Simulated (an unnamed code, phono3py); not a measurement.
# CaF2 (Fluorite, Fm-3m): thermal conductivity with phono3py, part 3 of 5

Aim: with force constants in hand, see how mesh, solver, isotopes and boundaries change the conductivity of CaF2 (Fluorite).

Measurements to reproduce:
- thermal conductivity 9.76 W/m/K near room temperature (given in “Predicting the lattice thermal conductivity of solids by solving the Boltzmann transport equation: AFLOW - AAPL an automated, accurate and efficient framework”, 2017, arXiv:1611.05481)

The unnamed code and phono3py 4.10.0; DFT r2SCAN, scalar-relativistic, plane waves, PAW (the session's first sound run).

So far, κ at 300 K (W/m/K): step 3 (relaxation-time solution) 11.5; step 8 (q-mesh of the transport sums 11×11×11) 10.8; step 9 (q-mesh of the transport sums 13×13×13) 11.1; step 10 (q-mesh of the transport sums 23×23×23) 11.7; step 12 (boundary mean free path 1 micrometre) 11.1.

### 13. Boundary scattering, third order supercell 3×3×3, supercell 6×6×6 (run 2)

Level of this step: DFT r2SCAN, scalar-relativistic, plane waves, PAW; phono3py on the unnamed code's force constants (phono3py).

A boundary term v/L is added to each rate, a simple model of grains or a thin sample.

File phono3py.yaml:

```yaml
phono3py:
  version: "4.10.0"
  frequency_unit_conversion_factor: 15.633302
  symmetry_tolerance: 1.00000e-05

physical_unit:
  atomic_mass: "AMU"
  length: "angstrom"

space_group:
  type: "Fm-3m"
  number: 225
  Hall_symbol: "-F 4 2 3"

primitive_matrix:
- [  1.000000000000000,  0.000000000000000,  0.000000000000000 ]
- [  0.000000000000000,  1.000000000000000,  0.000000000000000 ]
- [  0.000000000000000,  0.000000000000000,  1.000000000000000 ]

supercell_matrix:
- [   3,   0,   0 ]
- [   0,   3,   0 ]
- [   0,   0,   3 ]

# [primitive_cell block left out]
unit_cell:
  lattice:
  - [     0.000000000000000,     2.719574163500000,     2.719574163500000 ] # a
  - [     2.719574163500000,     0.000000000000000,     2.719574163500000 ] # b
  - [     2.719574163500000,     2.719574163500000,     0.000000000000000 ] # c
  points:
  - symbol: Ca # 1
    coordinates: [  0.000000000000000,  0.000000000000000,  0.000000000000000 ]
    mass: 40.078000
    reduced_to: 1
  - symbol: F # 2
    coordinates: [  0.250000000000000,  0.250000000000000,  0.250000000000000 ]
    mass: 18.998403
    reduced_to: 2
  - symbol: F # 3
    coordinates: [  0.750000000000000,  0.750000000000000,  0.750000000000000 ]
    mass: 18.998403
    reduced_to: 3

# [supercell block left out]
phonon_supercell_matrix:
- [   6,   0,   0 ]
- [   0,   6,   0 ]
- [   0,   0,   6 ]

# [phonon_primitive_cell block left out]
# [phonon_supercell block left out]
nac:
  born_effective_charge:
  - # 1 (Ca)
    - [  2.345434531981800,  0.000000000000000,  0.000000000000000 ]
    - [  0.000000000000000,  2.345434531981800,  0.000000000000000 ]
    - [  0.000000000000000,  0.000000000000000,  2.345434531981800 ]
  - # 2 (F)
    - [ -1.172717265990900,  0.000000000000000,  0.000000000000000 ]
    - [  0.000000000000000, -1.172717265990900,  0.000000000000000 ]
    - [  0.000000000000000,  0.000000000000000, -1.172717265990900 ]
  - # 3 (F)
    - [ -1.172717265990900,  0.000000000000000,  0.000000000000000 ]
    - [  0.000000000000000, -1.172717265990900,  0.000000000000000 ]
    - [  0.000000000000000,  0.000000000000000, -1.172717265990900 ]
  dielectric_constant:
    - [  2.191623522200956,  0.000000000000000,  0.000000000000000 ]
    - [  0.000000000000000,  2.191623522200956,  0.000000000000000 ]
    - [  0.000000000000000,  0.000000000000000,  2.191623522200956 ]
  unit_conversion_factor: 14.399645
```

The run is started by

```console
> phono3py phono3py.yaml --mesh 19 19 19 --br --isotope --boundary-mfp 10 --ts 100 150 200 300 400 500 600 800
```

The log of the run:

```text
[banner, memory and clock lines left out]
Rust backend (phonors) using rayon (8 threads).
Running in phono3py.load mode.
Spglib version 2.8.0
----------------------------- General settings -----------------------------
Run mode: conductivity-RTA
HDF5 data compression filter: gzip
Crystal structure was read from "phono3py.yaml".
Supercell (dim): [3 3 3]
Phonon supercell (dim-fc2): [6 6 6]
Primitive matrix:
  [1. 0. 0.]
  [0. 1. 0.]
  [0. 0. 1.]
Spacegroup: Fm-3m (225)
Use -v option to watch primitive cell, unit cell, and supercell structures.
[...]
----------- Thermal conductivity (W/m-k) with tetrahedron method -----------
#  T(K)        xx         yy         zz         yz         xz         xy
  100.0      41.780     41.780     41.780     -0.000     -0.000      0.000
  150.0      24.269     24.269     24.269     -0.000     -0.000      0.000
  200.0      17.532     17.532     17.532     -0.000     -0.000      0.000
[...]
600.0       5.701      5.701      5.701     -0.000     -0.000      0.000
  800.0       4.276      4.276      4.276     -0.000     -0.000      0.000

Thermal conductivity related properties were written into
"kappa-m191919.hdf5".
Summary of calculation was written in "phono3py.yaml".
```

Elapsed: 85 s, on 8 threads of Arm Neoverse V1, shared host; peak memory 0.17 GiB; 10 min of CPU time.

This step gave:

```yaml
kappa_at_300_k: 11.47 W/m/K
kappa_xx_yy_zz_at_300_k: 11.47, 11.47, 11.47 W/m/K
```

W/m/K. Kappa, by row:

```csv
T (K),xx,yy,zz,yz,xz,xy
100,41.78,41.78,41.78,0,0,0
150,24.27,24.27,24.27,0,0,0
200,17.53,17.53,17.53,0,0,0
300,11.47,11.47,11.47,0,0,0
400,8.565,8.565,8.565,0,0,0
500,6.844,6.844,6.844,0,0,0
600,5.701,5.701,5.701,0,0,0
800,4.276,4.276,4.276,0,0,0
```

κ at 300 K goes from 11.5 in the base run to 11.5 W/(m K).

### 14. Direct solution of the linearised equation, third order supercell 3×3×3, supercell 6×6×6

Solving the linearised equation directly keeps the heat that normal processes pass on between modes; it is dearer, so the mesh may be smaller.

phono3py.yaml is that of step 13.

The run is started by

```console
> phono3py phono3py.yaml --mesh 15 15 15 --lbte --isotope --ts 100 300 600
```

The log of the run:

```text
[banner, memory and clock lines left out]
Rust backend (phonors) using rayon (8 threads).
Running in phono3py.load mode.
Spglib version 2.8.0
----------------------------- General settings -----------------------------
Run mode: conductivity-LBTE
HDF5 data compression filter: gzip
Crystal structure was read from "phono3py.yaml".
Supercell (dim): [3 3 3]
Phonon supercell (dim-fc2): [6 6 6]
Primitive matrix:
  [1. 0. 0.]
  [0. 1. 0.]
  [0. 0. 1.]
Spacegroup: Fm-3m (225)
Use -v option to watch primitive cell, unit cell, and supercell structures.
NAC parameters were read from "phono3py.yaml".
fc3 was read from "fc3.hdf5".
fc2 was read from "fc2.hdf5".
----------------------------- Force constants ------------------------------
Max drift of fc3: -0.00050000 (yxz) -0.00050000 (yxz) -0.00050000 (yzx)
Max drift of fc2: 0.00250000 (xx) 0.00250000 (xx)
--------------------------- Calculation settings ---------------------------
Non-analytical term correction (NAC): True
NAC unit conversion factor:  14.39964
BZ integration: Tetrahedron-method
Temperatures: 100.0  300.0  600.0
Cutoff frequency: 0.01
Mesh sampling: [ 15 15 15 ]
Generating grid system ... [ 15 15 15 ]
fc3-r2q-transformation over three atoms: True
========================== Warning ==========================
 Phonon frequency of band index 1 at Gamma is calculated to be 0.101635.
 But this frequency is forced to be zero.
========================== Warning ==========================
 Phonon frequency of band index 2 at Gamma is calculated to be 0.101635.
 But this frequency is forced to be zero.
========================== Warning ==========================
 Phonon frequency of band index 3 at Gamma is calculated to be 0.101635.
 But this frequency is forced to be zero.
--------------------------- Phonon calculations ----------------------------
  PRB 50, 13035(R) (1994), PRB 55, 10355 (1997)
  G-cutoff distance: 1.21, Number of G-points: 307, Lambda: 0.19
Running harmonic phonon calculations...
------------------- Lattice thermal conductivity (LBTE) -------------------
Running heat capacity calculations...
Running velocity calculations...
Running isotope scattering calculations with tetrahedron method...
======================= Grid point 0 (1/120) =======================
q-point: ( 0.00  0.00  0.00)
Boundary mean free path (millimeter): 1000.000
Mass variance parameters: 2.98e-04 0.00e+00 0.00e+00
Number of triplets: 120
Frequency     group velocity (x, y, z)     |gv|
   0.102   (   0.000    0.000    0.000)    0.000
   0.102   (   0.000    0.000    0.000)    0.000
   0.102   (   0.000    0.000    0.000)    0.000
   7.857   (   0.000    0.000    0.000)    0.000
   7.857   (   0.000    0.000    0.000)    0.000
   7.857   (   0.000    0.000    0.000)    0.000
   9.830   (   0.000    0.000    0.000)    0.000
   9.830   (   0.000    0.000    0.000)    0.000
   9.830   (   0.000    0.000    0.000)    0.000
======================= Grid point 1 (2/120) =======================
q-point: ( 0.07  0.00  0.00)
Boundary mean free path (millimeter): 1000.000
Mass variance parameters: 2.98e-04 0.00e+00 0.00e+00
Number of triplets: 344
Frequency     group velocity (x, y, z)     |gv|
   0.859   ( -22.778   22.778   22.778)   39.454
   0.859   ( -22.778   22.778   22.778)   39.454
   1.382   ( -37.199   37.199   37.199)   64.430
   7.864   (  -0.395    0.395    0.395)    0.685
   7.864   (  -0.395    0.395    0.395)    0.685
   9.801   (   1.614   -1.614   -1.614)    2.796
   9.801   (   1.614   -1.614   -1.614)    2.796
[...]
[117 grid points left out]
======================= Grid point 802 (120/120) =======================
q-point: (-0.27  0.47  0.20)
Boundary mean free path (millimeter): 1000.000
Mass variance parameters: 2.98e-04 0.00e+00 0.00e+00
Number of triplets: 904
Frequency     group velocity (x, y, z)     |gv|
[...]
5.161   ( -12.407   -7.503    0.000)   14.499
   5.955   (  11.093    0.946   -0.000)   11.133
   7.667   (  -7.864   29.463   -0.000)   30.494
   7.892   (   1.229   -2.878    0.000)    3.129
   8.228   (   2.160    9.363   -0.000)    9.609
   8.592   (  -2.563  -33.457    0.000)   33.555
  10.619   (   2.740    3.330   -0.000)    4.313
  11.376   (   0.782   -2.471    0.000)    2.592
=================== End of collection of collisions ===================
- Collision matrix shape (1, 3, 120, 9, 3, 120, 9, 3)
- Averaging collision matrix elements by phonon degeneracy [0.066s]
- Making collision matrix symmetric (Rust) [0.005s]
Diagonalize by scipy.linalg.lapack.dsyev sum=3.1e+02 d=1.1e-13 [38.653s]
Pinv by ignoring 1014/3240 dims under abs(eig)<1.0e-08 (np.dot) [0.008s]
----------- Thermal conductivity (W/m-k) with tetrahedron method -----------
#  T(K)        xx         yy         zz         yz         xz         xy
  100.0      43.740     43.740     43.740     -0.000     -0.000      0.000
  (RTA)      42.229     42.229     42.229     -0.000     -0.000      0.000
Diagonalize by scipy.linalg.lapack.dsyev sum=4.4e+02 d=-2.8e-13 [40.302s]
Pinv by ignoring 1014/3240 dims under abs(eig)<1.0e-08 (np.dot) [0.008s]
#  T(K)        xx         yy         zz         yz         xz         xy
  300.0      11.640     11.640     11.640     -0.000     -0.000      0.000
  (RTA)      11.284     11.284     11.284     -0.000     -0.000      0.000
Diagonalize by scipy.linalg.lapack.dsyev sum=6.4e+02 d=2.3e-13 [38.791s]
Pinv by ignoring 1014/3240 dims under abs(eig)<1.0e-08 (np.dot) [0.008s]
#  T(K)        xx         yy         zz         yz         xz         xy
  600.0       5.764      5.764      5.764     -0.000     -0.000      0.000
  (RTA)       5.601      5.601      5.601     -0.000     -0.000      0.000
Thermal conductivity related properties were written into
"kappa-m151515.hdf5".
Eigenvalues of collision matrix were written into "coleigs-m151515.hdf5"
Summary of calculation was written in "phono3py.yaml".
```

It took 2.4 min on 8 threads; peak memory 0.45 GiB.

Numbers from this step:

```yaml
kappa_at_300_k: 11.64 W/m/K
kappa_xx_yy_zz_at_300_k: 11.64, 11.64, 11.64 W/m/K
```

W/m/K. Kappa, by row:

```csv
T (K),xx,yy,zz,yz,xz,xy,RTA mean
100,43.74,43.74,43.74,0,0,0,42.23
300,11.64,11.64,11.64,0,0,0,11.28
600,5.764,5.764,5.764,0,0,0,5.601
```

On this mesh the direct solution gives 11.6 W/(m K) at 300 K; the base run used another mesh, so the two can't be set side by side.

### 15. Adding coherences, third order supercell 3×3×3, supercell 6×6×6

Close branches can carry heat by tunnelling between them, which the particle picture leaves out.

phono3py.yaml is that of step 14.

The run is started by

```console
> phono3py phono3py.yaml --mesh 19 19 19 --br --isotope --tt smm19 --ts 100 150 200 300 400 500 600 800
```

The log of the run:

```text
[banner, memory and clock lines left out]
Rust backend (phonors) using rayon (8 threads).
Running in phono3py.load mode.
Spglib version 2.8.0
----------------------------- General settings -----------------------------
Run mode: conductivity-RTA
HDF5 data compression filter: gzip
Crystal structure was read from "phono3py.yaml".
Supercell (dim): [3 3 3]
Phonon supercell (dim-fc2): [6 6 6]
Primitive matrix:
  [1. 0. 0.]
  [0. 1. 0.]
  [0. 0. 1.]
Spacegroup: Fm-3m (225)
Use -v option to watch primitive cell, unit cell, and supercell structures.
NAC parameters were read from "phono3py.yaml".
fc3 was read from "fc3.hdf5".
fc2 was read from "fc2.hdf5".
----------------------------- Force constants ------------------------------
Max drift of fc3: -0.00050000 (yxz) -0.00050000 (yxz) -0.00050000 (yzx)
Max drift of fc2: 0.00250000 (xx) 0.00250000 (xx)
--------------------------- Calculation settings ---------------------------
Non-analytical term correction (NAC): True
NAC unit conversion factor:  14.39964
BZ integration: Tetrahedron-method
Temperature:  100.0  150.0  200.0  300.0  400.0 ... 800.0
Cutoff frequency: 0.01
Mesh sampling: [ 19 19 19 ]
Generating grid system ... [ 19 19 19 ]
fc3-r2q-transformation over three atoms: True
Optional transport type: SMM19
========================== Warning ==========================
 Phonon frequency of band index 1 at Gamma is calculated to be 0.101635.
 But this frequency is forced to be zero.
========================== Warning ==========================
 Phonon frequency of band index 2 at Gamma is calculated to be 0.101635.
 But this frequency is forced to be zero.
========================== Warning ==========================
 Phonon frequency of band index 3 at Gamma is calculated to be 0.101635.
 But this frequency is forced to be zero.
--------------------------- Phonon calculations ----------------------------
  PRB 50, 13035(R) (1994), PRB 55, 10355 (1997)
  G-cutoff distance: 1.21, Number of G-points: 307, Lambda: 0.19
Running harmonic phonon calculations...
-------------------- Lattice thermal conductivity (RTA) --------------------
Running heat capacity calculations...
Running velocity calculations...
Running isotope scattering calculations with tetrahedron method...
======================= Grid point 0 (1/220) =======================
q-point: ( 0.00  0.00  0.00)
Boundary mean free path (millimeter): 1000.000
Mass variance parameters: 2.98e-04 0.00e+00 0.00e+00
Number of triplets: 220
Frequency     group velocity (x, y, z)     |gv|
   0.102   (   0.000    0.000    0.000)    0.000
   0.102   (   0.000    0.000    0.000)    0.000
   0.102   (   0.000    0.000    0.000)    0.000
   7.857   (   0.000    0.000    0.000)    0.000
   7.857   (   0.000    0.000    0.000)    0.000
   7.857   (   0.000    0.000    0.000)    0.000
   9.830   (   0.000    0.000    0.000)    0.000
   9.830   (   0.000    0.000    0.000)    0.000
   9.830   (   0.000    0.000    0.000)    0.000
======================= Grid point 1 (2/220) =======================
q-point: ( 0.05  0.00  0.00)
Boundary mean free path (millimeter): 1000.000
Mass variance parameters: 2.98e-04 0.00e+00 0.00e+00
Number of triplets: 670
Frequency     group velocity (x, y, z)     |gv|
   0.683   ( -22.831   22.831   22.831)   39.545
   0.683   ( -22.831   22.831   22.831)   39.545
   1.093   ( -37.236   37.236   37.236)   64.495
   7.861   (  -0.289    0.289    0.289)    0.501
   7.861   (  -0.289    0.289    0.289)    0.501
   9.812   (   1.256   -1.256   -1.256)    2.175
   9.812   (   1.256   -1.256   -1.256)    2.175
[...]
[217 grid points left out]
======================= Grid point 1647 (220/220) =======================
q-point: (-0.26  0.47  0.21)
Boundary mean free path (millimeter): 1000.000
Mass variance parameters: 2.98e-04 0.00e+00 0.00e+00
Number of triplets: 1810
Frequency     group velocity (x, y, z)     |gv|
[...]
5.124   (  -9.030   -6.336    0.000)   11.031
   5.982   (   9.041    0.700   -0.000)    9.068
   7.686   (  -6.471   29.581   -0.000)   30.280
   7.886   (   1.049  -11.090    0.000)   11.139
   8.250   (   1.520   16.944   -0.000)   17.012
   8.543   (  -1.847  -33.307    0.000)   33.358
  10.629   (   2.117    2.595   -0.000)    3.349
  11.375   (   0.559   -2.038    0.000)    2.113
=================== End of collection of collisions ===================
----------- Thermal conductivity (W/m-k) with tetrahedron method -----------
#          T(K)        xx         yy         zz         yz         xz         xy
K_intra   100.0      43.562     43.562     43.562     -0.000     -0.000      0.000
K_intra   150.0      24.616     24.616     24.616     -0.000     -0.000      0.000
K_intra   200.0      17.672     17.672     17.672     -0.000     -0.000      0.000
K_intra   300.0      11.516     11.516     11.516     -0.000     -0.000      0.000
K_intra   400.0       8.590      8.590      8.590     -0.000     -0.000      0.000
K_intra   500.0       6.859      6.859      6.859     -0.000     -0.000      0.000
K_intra   600.0       5.712      5.712      5.712     -0.000     -0.000      0.000
K_intra   800.0       4.282      4.282      4.282     -0.000     -0.000      0.000

K_inter   100.0       0.417      0.417      0.417     -0.000     -0.000      0.000
K_inter   150.0       0.456      0.456      0.456     -0.000     -0.000      0.000
K_inter   200.0       0.501      0.501      0.501     -0.000     -0.000      0.000
K_inter   300.0       0.543      0.543      0.543     -0.000     -0.000      0.000
K_inter   400.0       0.562      0.562      0.562     -0.000     -0.000      0.000
K_inter   500.0       0.575      0.575      0.575     -0.000     -0.000      0.000
K_inter   600.0       0.586      0.586      0.586     -0.000     -0.000      0.000
K_inter   800.0       0.602      0.602      0.602     -0.000     -0.000      0.000

K_TOT     100.0      43.979     43.979     43.979     -0.000     -0.000      0.000
K_TOT     150.0      25.072     25.072     25.072     -0.000     -0.000      0.000
K_TOT     200.0      18.172     18.172     18.172     -0.000     -0.000      0.000
K_TOT     300.0      12.059     12.059     12.059     -0.000     -0.000      0.000
K_TOT     400.0       9.152      9.152      9.152     -0.000     -0.000      0.000
K_TOT     500.0       7.435      7.435      7.435     -0.000     -0.000      0.000
K_TOT     600.0       6.298      6.298      6.298     -0.000     -0.000      0.000
K_TOT     800.0       4.884      4.884      4.884     -0.000     -0.000      0.000

Thermal conductivity related properties were written into
"kappa-m191919.hdf5".
Summary of calculation was written in "phono3py.yaml".
```

The job ended after 85 s (8 threads; peak memory 0.17 GiB).

This step gave:

* κ at 300 K: 12.06 W/m/K
* κ xx, yy, zz at 300 K: 12.06, 12.06, 12.06 W/m/K

W/m/K. Kappa, by row:

```csv
T (K),xx,yy,zz,yz,xz,xy,intra mean,inter mean
100,43.98,43.98,43.98,0,0,0,43.56,0.4174
150,25.07,25.07,25.07,0,0,0,24.62,0.4557
200,18.17,18.17,18.17,0,0,0,17.67,0.5007
300,12.06,12.06,12.06,0,0,0,11.52,0.5428
400,9.152,9.152,9.152,0,0,0,8.59,0.5623
500,7.435,7.435,7.435,0,0,0,6.859,0.5754
600,6.298,6.298,6.298,0,0,0,5.712,0.5858
800,4.884,4.884,4.884,0,0,0,4.282,0.6021
```

κ at 300 K goes from 11.5 in the base run to 12.1 W/(m K).

(Continued in part 4 of 5.)

[Logs are printed without paths, hosts, clocks, repeated set-up lines and the standing remarks that a program may print on its own settings, such as how far it seeks lower states.]

[Hosts, paths, dates, database ids (printed as entryN), source tags and the programs' standing remarks are cut or masked in the printed files.]

[A step with changed settings may run another functional than the one named; its input shows which.]
